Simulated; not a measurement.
# Calculated records

## Lattice dynamics of BaOsO3 (Pm-3m)

The structure is cubic, space group Pm-3m (No. 221). Conventional cell: a = 3.986 Å, b = 3.986 Å, c = 3.986 Å, α = 90.00°, β = 90.00°, γ = 90.00°. Nearest to Ba lie 12 O at 2.82 Å. Os has 6 O at 1.99 Å nearest. O has 2 Os at 1.99 Å and 4 Ba at 2.82 Å nearest. Farther neighbours and most contacts between anions are not listed.

```xyz
5
Lattice="3.9860 0.0000 0.0000 0.0000 3.9860 0.0000 0.0000 0.0000 3.9860" Properties=species:S:1:pos:R:3 pbc="T T T"
Ba    0.0000    0.0000    0.0000
Os    1.9930    1.9930    1.9930
O     0.0000    1.9930    1.9930
O     1.9930    0.0000    1.9930
O     1.9930    1.9930    0.0000
```

```
method                                                  : DFT PBEsol, scalar-relativistic, plane waves, PAW; PAW set soft_1
program                                                 : unnamed code
settings of one run                                     : cutoff 420 eV, 12×12×12 k-mesh, 4×4×4 q-mesh, Methfessel-Paxton occupations, smearing width 0.2 eV, PAW set soft 1
cost                                                    : 2 runs, 52 min in all on 4 threads of Arm Neoverse V1, shared host (the runs of this entry)
notes                                                   : The program’s warnings: eigensolver not converged. Some magnetic starts kept moments in single points, but the one carried on lost them, and the others were not relaxed, so the runs shown are non-magnetic; if the real compound is magnetic, its cell and modes can differ much. With no gap, or one that is small against the smearing, the frequencies hang on the k mesh and the smearing, most of all near Kohn anomalies. Spin-orbit coupling is left out, which can matter for the heavy elements here. The PAW files were made for PBE and serve the other functionals too. A phonon run warned that its eigensolver left some bands unconverged in a pass. These are harmonic frequencies at zero temperature: anharmonic shifts, linewidths and thermal expansion are left out.
space group (within 0.01 Å)                             : Pm-3m
volume per atom                                         : 12.7 Å³
electronic character                                    : no gap on this mesh
highest optical mode at the zone centre (no LO-TO term) : 581 cm⁻¹
lowest optical zone-centre mode                         : 123 cm⁻¹
lowest mode on the q mesh (acoustic modes at Γ apart)   : 56.7 cm⁻¹
highest frequency on the path or at a solved wavevector : 743 cm⁻¹
zero-point energy per atom                              : 51.7 meV
heat capacity at 300 K                                  : 20.9 J/(mol atoms K)
vibrational entropy at 300 K                            : 25.8 J/(mol atoms K)
Debye temperature (second moment)                       : 634 K
imaginary modes on the 4×4×4 q mesh                     : none
```

The structure is a minimum as far as tested: no mode is imaginary at the 10 irreducible wavevectors of the 4×4×4 mesh, and the softest away from the acoustic zeros lies at 57 cm⁻¹. The optical modes at Γ span 123 to 581 cm⁻¹.

[Logs are printed without paths, hosts, clocks, repeated set-up lines and the standing remarks that a program may print on its own settings, such as how far it seeks lower states.]

[Hosts, paths, dates, database ids (printed as entryN), source tags and the programs' standing remarks are cut or masked in the printed files.]
